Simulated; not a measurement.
## AlP (F-43m): modes against uniaxial strain along [110]

Wanted: the shifts of the zone-centre modes of AlP (F-43m) with strain.

Program: an electronic-structure code. Level of theory: DFT LDA, scalar-relativistic, plane waves, PAW; PAW set soft_1. Results are calculated unless marked as measured.

Most raw output is cut from this account.

The database entry behind the starting cell differs from later determinations by our own check (0.1 to 0.3 % short, probably kX units), so it need not match the best structure at ambient conditions.

## 1. The starting structure

It takes space group F-43m (No. 216, cubic). Conventional cell: a = 5.451 Å, b = 5.451 Å, c = 5.451 Å, α = 90.00°, β = 90.00°, γ = 90.00°. Al has 4 P at 2.36 Å nearest. Nearest to P lie 4 Al at 2.36 Å. Farther neighbours are not listed.

## 2. Bringing the structure to rest

The cell and atoms are relaxed, since residual forces and stress would shift the frequencies.

Contents of input.yaml:

```yaml
crystal:
  lattice:
    - [0.0, 2.7255, 2.7255]
    - [2.7255, 0.0, 2.7255]
    - [2.7255, 2.7255, 0.0]
  atoms:
    - { symbol: Al, position: [0.0, 0.0, 0.0] }
    - { symbol: P, position: [0.75, 0.75, 0.75] }
kpoints:
  mp_grid: { grid: [8, 8, 8] }
hamiltonian:
  xc: lda
  pseudopotentials: { kind: paw, paw: { folder: soft_1 }, xc_functional: pbe }
scf:
  occupations: { method: gaussian, width: 0.02 }
output:
  forces: true
  stress: true
  eigenvalues: true
relax:
  adjacent_minimum: "off"
  f_tol: 0.005
  max_steps: 80
  cell: { stress_tol: 0.05 }
```

Started as:

```console
dft run input.yaml --threads 4 --pin off --max-ram 10240MiB --backend cpu --events-out ev --progress --plain --runs-dir out
```

Wall time 1.4 s (4 threads of Arm Neoverse V2, shared host); peak memory 0.29 GiB.

Relaxation path:

```csv
step,energy less that of the first step (eV),largest force component (eV/Å),pressure (GPa),volume (Å³)
1,0.0000,0.0000,-0.83,40.49
2,-0.0010,0.0000,-0.22,40.21
3,-0.0010,0.0000,0.00,40.11
4*,-0.0010,0.0000,0.00,40.11
```

Relaxation steps marked * repeat the geometry before them on a plane-wave basis chosen anew for their cell, so energy and pressure can jump there.

The run keeps the 24 symmetry operations that it works with, so distortions that break them were not tested.

```csv
"conventional cell, symmetrised",before,after,change
a (Å),5.451,5.434,-0.3 %
b (Å),5.451,5.434,-0.3 %
c (Å),5.451,5.434,-0.3 %
volume (Å³/atom),20.25,20.06,-0.9 %
```

The relaxed structure:

```xyz
2
Lattice="0.0000 2.7169 2.7169 2.7169 0.0000 2.7169 2.7169 2.7169 0.0000" Properties=species:S:1:pos:R:3 pbc="T T T"
Al    0.0000    0.0000    0.0000
P     4.0754    4.0754    4.0754
```

Numbers from this step:

| Property | Result |
| --- | --- |
| pressure | 0.001417 GPa |
| gap on the k-mesh | 1.419 eV |
| volume per atom | 20.06 Å³ |

In this step the volume went from 20.25 to 20.06 Å³/atom.

## 3. Tight relaxation

A first tight relaxation and response on 8×8×8 k points, not shown, drew a warning on the mesh, so the tight relaxation is repeated on 12×12×12 points.

Contents of input.yaml:

```yaml
crystal:
  lattice:
    - [0.0, 2.7169490149, 2.7169490149]
    - [2.7169490149, 0.0, 2.7169490149]
    - [2.7169490149, 2.7169490149, 0.0]
  atoms:
    - { symbol: Al, position: [0.0, 0.0, 0.0] }
    - { symbol: P, position: [0.75, 0.75, 0.75] }
kpoints:
  mp_grid: { grid: [12, 12, 12] }
hamiltonian:
  xc: lda
  pseudopotentials: { kind: paw, paw: { folder: soft_1 }, xc_functional: pbe }
scf:
  occupations: { method: fixed }
output:
  forces: true
  stress: true
  eigenvalues: true
  write_density: true
  write_potential: true
  elf: true
  volumetric_format: npy
relax:
  adjacent_minimum: "off"
  f_tol: 0.001
  max_steps: 60
  cell: { stress_tol: 0.01 }
```

The job ended after 1.8 s (4 threads; peak memory 0.32 GiB; 6.5 s of CPU time).

Little changed from the start: no atom moved by 0.005 Å and no cell edge by 0.1 %.

This step gave:

```yaml
pressure: -0.003553 GPa
```

ELF in the ac plane of a cell with a along [110], b along [-110] and c along [001] of the cube at fractional y = 0.000, with atoms of Al and P within 0.2 Å of it. It is the smooth field of the valence electrons, not physical close to the nuclei.

Ten even steps from '_' (0.02) to '@' (0.92), each cell a mean:
```
____::====--====::______..--==----==--..__
..::::....__....::::....::::..____..::::..
----::__________::------::..________..::--
::....__________....::::..____________..::
__________________________________________
________......________________....________
______::==++==::__________..--++++--..____
____::++##%%##++::______..==**%%%%**==..__
__::++##########++::__..--**########**--..
..==####--..--####==..::**##++....++##**::
--**@@%%::__::%%@@**--++%%@@++____**@@%%==
--%%@@@@##--##@@@@%%--++@@@@@@==++@@@@@@++
..**@@@@@@%%@@@@@@++..--%%@@@@%%%%@@@@%%::
--..##%%######%%**..--..==%%%%####%%%%==..
```
Columns run along a (7.7 Å), rows up along c (5.4 Å), edges of the conventional cell, whose origin can differ from the input's. Atoms in or near the plane, at fractional coordinates: Al at (0.50, 0.00), Al at (0.00, 0.00), P at (0.75, 0.25), P at (0.25, 0.25).

Valence density in the ac plane of a cell with a along [110], b along [-110] and c along [001] of the cube at fractional y = 0.000, with atoms of Al and P within 0.2 Å of it. It is the smooth field of the valence electrons, not physical close to the nuclei.

Values in e/Å³, 8 rows by 16 columns, each cell a mean:
```
0.10 0.13 0.12 0.09 0.08 0.11 0.14 0.11 0.10 0.13 0.12 0.09 0.08 0.11 0.14 0.11
0.15 0.11 0.06 0.03 0.03 0.04 0.09 0.14 0.15 0.11 0.06 0.03 0.03 0.04 0.09 0.14
0.06 0.05 0.04 0.03 0.03 0.03 0.05 0.06 0.06 0.05 0.04 0.03 0.03 0.03 0.05 0.06
0.03 0.04 0.06 0.10 0.11 0.08 0.04 0.03 0.03 0.04 0.06 0.10 0.11 0.08 0.04 0.03
0.04 0.08 0.23 0.44 0.48 0.30 0.12 0.05 0.04 0.08 0.23 0.44 0.48 0.30 0.12 0.05
0.10 0.22 0.53 0.47 0.36 0.59 0.31 0.12 0.10 0.22 0.53 0.47 0.36 0.59 0.31 0.12
0.19 0.36 0.67 0.63 0.53 0.73 0.46 0.23 0.19 0.36 0.67 0.63 0.53 0.73 0.46 0.23
0.09 0.24 0.35 0.38 0.38 0.37 0.29 0.12 0.09 0.24 0.35 0.38 0.38 0.37 0.29 0.12
```
Columns run along a (7.7 Å), rows up along c (5.4 Å), edges of the conventional cell, whose origin can differ from the input's. Atoms in or near the plane, at fractional coordinates: Al at (0.50, 0.00), Al at (0.00, 0.00), P at (0.75, 0.25), P at (0.25, 0.25).

Electrostatic potential energy in the ac plane of a cell with a along [110], b along [-110] and c along [001] of the cube at fractional y = 0.000, with atoms of Al and P within 0.2 Å of it. With pseudopotentials it is smooth inside the atoms' cores, unlike the true potential.

Ten even steps from '0' (-43 eV) to '9' (10 eV), each cell a mean:
```
966899986798679999768
668999997666789999876
889999999888899999988
999999999999999999999
999999999999999999999
999999999999999999999
999999999999999999999
999988899999999889999
999743579999986336899
998500058999972002799
998400048999861001789
678620268767874114787
767876787676687667866
976899986799679999769
```
Columns run along a (7.7 Å; values clipped at the 3rd and 97th percentile), rows up along c (5.4 Å), edges of the conventional cell, whose origin can differ from the input's. Atoms in or near the plane, at fractional coordinates: Al at (0.50, 0.00), Al at (0.00, 0.00), P at (0.75, 0.25), P at (0.25, 0.25).

The forces vanish by symmetry and the pressure is -0.004 GPa, within the tolerances set. The cell now holds 20.06 Å³/atom.

## 4. Modes at rest

The modes at rest are the reference of the series, and the response to a field gives the dielectric tensor and the Born charges.

input.yaml, the sections that differ from step 3:

```yaml
output:
  eigenvalues: true
phonons:
  method: dfpt
  dielectric: true
  rigid_motions: translations
# crystal, kpoints, hamiltonian, scf: as in step 3
# relax: removed
```

Wall time 16 s (4 threads); peak memory 0.54 GiB; 53 s of CPU time.

Numbers from this step:

```yaml
sum_rule_residual_before_enforcement: 2.63e-5 eV/Å²
miss_of_the_charge_sum_rule: 3.84e-4 e
estimated_error_of_the_dielectric_tensor: 0.02329
estimated_error_of_the_born_charges: 0.007389 e
point_group: -43m
highest_optical_mode_at_the_zone_centre_no_lo_to_term: 440.1 cm⁻¹
lowest_optical_zone_centre_mode: 440.1 cm⁻¹
mean_high_frequency_dielectric_constant: 8.332
largest_born_charge_third_of_the_trace: 2.217 e
mean_static_dielectric_constant: 10.49
top_of_the_zone_centre_spectrum_with_the_field: 493.9 cm⁻¹
```

Without the LO-TO term. Patterns of degenerate modes are one choice out of their space. Modes at Γ, with each element's share of the kinetic energy:

```csv
mode,frequency (cm⁻¹),symmetry,Al %,P %
1,0.0,acoustic,47,53
2,0.0,acoustic,47,53
3,0.0,acoustic,47,53
4,440.1,T2,53,47
5,440.1,T2,53,47
6,440.1,T2,53,47
```

Displacements in mode 6 (440.1 cm⁻¹), the largest set to 1:
```
Al1  0.00  1.00 -0.23
P2   0.00 -0.87  0.20
```

Optical modes at the zone centre, without and with the macroscopic field of the longitudinal modes; each column is sorted by frequency, so a row need not hold one and the same mode. Modes with and without the field, by row:

```csv
rank among optical modes,no field (cm⁻¹),"q along (1, 0, 0) (cm⁻¹)"
1,440.1,440.1
2,440.1,440.1
3,440.1,493.9
```

Born charge (rows field, columns displacement) (e), principal values of the symmetric part by kind of site:

```csv
atom,atoms with these values,low,middle,high,mean
Al1,1,2.22,2.22,2.22,2.22
P2,1,-2.22,-2.22,-2.22,-2.22
```

In full for Al1:

```
2.22 0.00 0.00
0.00 2.22 0.00
0.00 0.00 2.22
```

High-frequency dielectric tensor:

```
8.33 0.00 0.00
0.00 8.33 0.00
0.00 0.00 8.33
```

Static dielectric tensor (ions relaxed, fixed cell):

```
10.49  0.00  0.00
 0.00 10.49  0.00
 0.00  0.00 10.49
```

Transverse modes. Infrared lines, with heights relative to the strongest:

```csv
position (cm⁻¹),label,relative intensity
440,T2,100
```

Before it was imposed, the acoustic sum rule was missed by 2.6e-5 eV/Å² and the charge sum rule by 3.8e-4 e. Small misses are needed for a sound result but don't prove that mesh and cutoff are converged. The lowest optical mode is real, 440 cm⁻¹.

## 5. Relaxation of a member: uniaxial strain of +4 % along [110]

The cell takes a uniaxial strain of +4 % along [110]. The strained length and the angles are held, while the rest of the cell and the atoms relax.

Contents of input.yaml:

```yaml
crystal:
  lattice:
    - [0.0551650728, 2.7704619027, 2.6739804774]
    - [2.7704619027, 0.0551650728, 2.6739804774]
    - [2.8256269753, 2.8256269753, -2.0e-10]
  atoms:
    - { symbol: Al, position: [-0.0023392573, -0.0023392573, 0.0023392573] }
    - { symbol: P, position: [0.7523392573, 0.7523392573, 0.7476607427] }
  conventional_axes: [[0, 0, 1], [1, -1, 0], [1, 1, -1]]
kpoints:
  mp_grid: { grid: [12, 12, 12] }
hamiltonian:
  xc: lda
  pseudopotentials: { kind: paw, paw: { folder: soft_1 }, xc_functional: pbe }
scf:
  occupations: { method: gaussian, width: 0.02 }
output:
  forces: true
  stress: true
  eigenvalues: true
relax:
  adjacent_minimum: "off"
  f_tol: 0.001
  max_steps: 60
  cell: { stress_tol: 0.01, fix: [a, angles] }
```

Run time: 9.9 s. Hardware: 4 threads; peak memory 0.45 GiB; 38 s of CPU time.

Relaxation path:

```csv
step,energy less that of the first step (eV),largest force component (eV/Å),pressure (GPa),volume (Å³)
1,0.0000,0.0700,-1.98,41.03
2,-0.0007,0.0254,-1.64,40.85
3,-0.0008,0.0006,-1.55,40.80
4*,-0.0007,0.0006,-1.55,40.80
```

Relaxation steps marked * repeat the geometry before them on a plane-wave basis chosen anew for their cell, so energy and pressure can jump there.

Forces are held to the 4 operations that the run works with; a distortion that breaks them can't arise in this run.

```csv
"conventional cell, symmetrised",before,after,change
a (Å),3.840,3.840,-0.0 %
b (Å),3.996,3.996,-0.0 %
c (Å),5.348,5.318,-0.6 %
volume (Å³/atom),20.52,20.40,-0.6 %
```

The relaxed structure:

```xyz
2
Lattice="0.0553 2.7703 2.6589 2.7703 0.0553 2.6589 2.8256 2.8256 0.0000" Properties=species:S:1:pos:R:3 pbc="T T T"
Al    0.0000    0.0000   -0.0165
P     4.2384    4.2384    4.0049
```

Numbers from this step:

```
pressure          : -1.555 GPa
gap on the k-mesh : 1.116 eV
volume per atom   : 20.40 Å³
```

The largest force component left is 0.61 meV/Å.

## 6. Modes of this member: uniaxial strain of +4 % along [110]

The zone-centre modes follow for uniaxial strain of +4 % along [110].

input.yaml, the sections that differ from step 5:

```yaml
crystal:
  lattice:
    - [0.0552945854, 2.7703323901, 2.6589102771]
    - [2.7703323901, 0.0552945854, 2.6589102771]
    - [2.8256269753, 2.8256269753, -2.0e-10]
  atoms:
    - { symbol: Al, position: [-0.0031065135, -0.0031065135, 0.0031065135] }
    - { symbol: P, position: [0.7531065135, 0.7531065135, 0.7468934865] }
scf:
  occupations: { method: fixed }
output:
  eigenvalues: true
phonons:
  method: dfpt
# kpoints, hamiltonian: as in step 5
# relax: removed
```

Run time: 13 s. Hardware: 4 threads; peak memory 0.67 GiB; 50 s of CPU time.

This step gave:

* sum-rule residual before enforcement: 5.61e-5 eV/Å²
* point group: mm2
* highest optical mode at the zone centre (no LO-TO term): 438.0 cm⁻¹
* lowest optical zone-centre mode: 424.0 cm⁻¹

Without the LO-TO term. Patterns of degenerate modes are one choice out of their space. The modes at Γ (shares of kinetic energy by element, %):

```csv
mode,frequency (cm⁻¹),symmetry,Al %,P %
1,0.0,acoustic,47,53
2,0.0,acoustic,47,53
3,0.0,acoustic,47,53
4,424.0,B2,53,47
5,426.4,A1,53,47
6,438.0,B1,53,47
```

Without the LO-TO term the lowest optical mode is real, 424 cm⁻¹, and the highest lies at 438.0 cm⁻¹.

## 7. A member of the series: uniaxial strain of -4 % along [110]

The cell takes a uniaxial strain of -4 % along [110]. The strained length and the angles are held, while the rest of the cell and the atoms relax.

Contents of input.yaml:

```yaml
crystal:
  lattice:
    - [-0.0556824028, 2.6639534572, 2.7564551752]
    - [2.6639534572, -0.0556824028, 2.7564551752]
    - [2.6082710544, 2.6082710544, 0.0]
  atoms:
    - { symbol: Al, position: [0.0024072109, 0.0024072109, -0.0024072109] }
    - { symbol: P, position: [0.7475927891, 0.7475927891, 0.7524072109] }
  conventional_axes: [[0, 0, 1], [1, -1, 0], [1, 1, -1]]
kpoints:
  mp_grid: { grid: [12, 12, 12] }
hamiltonian:
  xc: lda
  pseudopotentials: { kind: paw, paw: { folder: soft_1 }, xc_functional: pbe }
scf:
  occupations: { method: gaussian, width: 0.02 }
output:
  forces: true
  stress: true
  eigenvalues: true
relax:
  adjacent_minimum: "off"
  f_tol: 0.001
  max_steps: 60
  cell: { stress_tol: 0.01, fix: [a, angles] }
```

It took 9.9 s on 4 threads; peak memory 0.44 GiB.

Step by step:

```csv
step,energy less that of the first step (eV),largest force component (eV/Å),pressure (GPa),volume (Å³)
1,0.0000,0.1049,2.36,39.11
2,-0.0008,0.0438,1.95,39.26
3,-0.0009,0.0008,1.82,39.30
4*,-0.0009,0.0008,1.82,39.30
```

Relaxation steps marked * repeat the geometry before them on a plane-wave basis chosen anew for their cell, so energy and pressure can jump there.

Forces are held to the 4 operations that the run works with; a distortion that breaks them can't arise in this run.

```csv
"conventional cell, symmetrised",before,after,change
a (Å),3.689,3.689,+0.0 %
b (Å),3.846,3.848,+0.0 %
c (Å),5.513,5.538,+0.5 %
volume (Å³/atom),19.55,19.65,+0.5 %
```

The relaxed structure:

```
Al P
1.0
    -0.05625    2.66452    2.76890
     2.66452   -0.05625    2.76890
     2.60827    2.60827    0.00000
Al P
1 1
Cartesian
  0.0000 0.0000 0.0179
  3.9124 3.9124 4.1355
```

This step gave:

| Quantity | Value |
| --- | --- |
| pressure | 1.824 GPa |
| gap on the k-mesh | 1.027 eV |
| volume per atom | 19.65 Å³ |

The largest force component left is 0.75 meV/Å.

## 8. Zone-centre modes of the member: uniaxial strain of -4 % along [110]

The zone-centre modes follow for uniaxial strain of -4 % along [110].

input.yaml, the sections that differ from step 7:

```yaml
crystal:
  lattice:
    - [-0.0562482082, 2.6645192626, 2.7689037844]
    - [2.6645192626, -0.0562482082, 2.7689037844]
    - [2.6082710544, 2.6082710544, 0.0]
  atoms:
    - { symbol: Al, position: [0.0032274841, 0.0032274841, -0.0032274841] }
    - { symbol: P, position: [0.7467725159, 0.7467725159, 0.7532274841] }
scf:
  occupations: { method: fixed }
output:
  eigenvalues: true
phonons:
  method: dfpt
# kpoints, hamiltonian: as in step 7
# relax: removed
```

Elapsed: 13 s, on 4 threads; peak memory 0.65 GiB; 49 s of CPU time.

This step gave:

| Property | Result |
| --- | --- |
| sum-rule residual before enforcement | 1.01e-4 eV/Å² |
| highest optical mode at the zone centre (no LO-TO term) | 454.9 cm⁻¹ |
| lowest optical zone-centre mode | 444.3 cm⁻¹ |

Without the LO-TO term. Patterns of degenerate modes are one choice out of their space. The modes at Γ (shares of kinetic energy by element, %):

```csv
mode,frequency (cm⁻¹),symmetry,Al %,P %
1,0.0,acoustic,47,53
2,0.0,acoustic,47,53
3,0.0,acoustic,47,53
4,444.3,B2,53,47
5,448.8,B1,53,47
6,454.9,A1,53,47
```

Without the LO-TO term the lowest optical mode is real, 444 cm⁻¹, and the highest lies at 454.9 cm⁻¹.

Between step 4 and this run (strain -4 %) the value for the highest optical mode at the zone centre (no LO-TO term) moves from 440 cm⁻¹ to 455 cm⁻¹ (+3 %).

## 9. All members side by side

The members are set side by side, also those not shown above.

Stress is positive in compression; energies are extrapolated to zero smearing, and E0 is that at rest; the edges not held and the atoms are relaxed in each cell. State of the crystal along the series:

```csv
strain (%),stress along the axis (GPa),free strain along [-110] (%),free strain along [001] (%),E - E0 (meV/atom),gap on mesh (eV)
-4,5.474,0.1405,1.912,13.52,1.027
-3,4.023,0.09889,1.454,7.475,1.135
-2,2.629,0.06107,0.9826,3.265,1.236
-1,1.288,0.02751,0.4974,0.8018,1.331
0,-0.003553,0,0,0,1.419
1,-1.241,-0.02646,-0.5155,0.7789,1.357
2,-2.431,-0.04612,-1.041,3.061,1.284
3,-3.573,-0.06081,-1.581,6.77,1.203
4,-4.668,-0.07034,-2.136,11.83,1.115
```

Without the LO-TO term; optical modes are counted from below at rest and tracked from member to member by their patterns, and modes that stay within 0.3 cm⁻¹ of each other stand once; labels, where given, are those at rest; the edges not held and the atoms are relaxed in each cell. Optical modes along the series:

```csv
strain (%),"optical mode 1 T2, moving along [001] (cm⁻¹)","optical mode 2 T2, moving along [110] (cm⁻¹)","optical mode 3 T2, moving along [-110] (cm⁻¹)"
-4,454.9,448.8,444.3
-3,451.1,447.3,443.1
-2,447.4,445.4,442
-1,443.8,443.1,441
0,440.1,440.1,440.1
1,436.6,436.8,439.5
2,433.1,433,438.9
3,429.8,428.7,438.4
4,426.4,424,438
```

Value and slope at zero strain of a cubic (a lower polynomial where under five rows exist) through the rows within 2 % of rest. Slopes at rest:

```csv
mode,frequency (cm⁻¹),shift per percent of strain (cm⁻¹),shift per GPa of compressive stress (cm⁻¹)
"optical mode 1 T2, moving along [001]",440.1,-3.57,2.82
"optical mode 2 T2, moving along [110]",440.1,-3.15,2.49
"optical mode 3 T2, moving along [-110]",440.1,-0.73,0.58
```

## 10. What came out

```json
{
 "members": "9",
 "highest optical mode at the zone centre (no LO-TO term), at rest": "440.1 cm⁻¹",
 "Young’s modulus along [110]": "126 GPa",
 "optical mode 1 T2, moving along [001], shift per percent": "-3.57 cm⁻¹",
 "optical mode 2 T2, moving along [110], shift per percent": "-3.15 cm⁻¹",
 "optical mode 3 T2, moving along [-110], shift per percent": "-0.73 cm⁻¹"
}
```

The stress changes by 1.26 GPa for each percent, a Young’s modulus of 126 GPa along [110]. For each percent the free edges respond with -0.03 % along [-110] and -0.51 % along [001]. The strain lowers the symmetry: the level at 440.1 cm⁻¹ splits, into 454.9, 448.8 and 444.3 cm⁻¹ at -4 %. The fastest shift in the table of slopes is -3.6 cm⁻¹ for each percent (optical mode 1 T2, moving along [001]), or 2.8 cm⁻¹ for each GPa of compressive stress. For small strain, the measured shift of a line that Raman or infrared light can see, divided by its slope, estimates the stress, if the state of stress is of this kind. For infrared-active modes these slopes hold for the transverse lines; longitudinal ones carry the field and shift otherwise. These are harmonic frequencies at zero temperature: anharmonic shifts, linewidths and thermal expansion are left out. The PAW files were made for PBE; the program adapts parts of them to the functional of the run, but their partial waves stay those of PBE, an approximation that was not tested in this session. Only the zone centre was solved, so an instability at another wavevector cannot show here.

[Logs are printed without paths, hosts, clocks, repeated set-up lines and the standing remarks that a program may print on its own settings, such as how far it seeks lower states.]

[Hosts, paths, dates, database ids (printed as entryN), source tags and the programs' standing remarks are cut or masked in the printed files.]
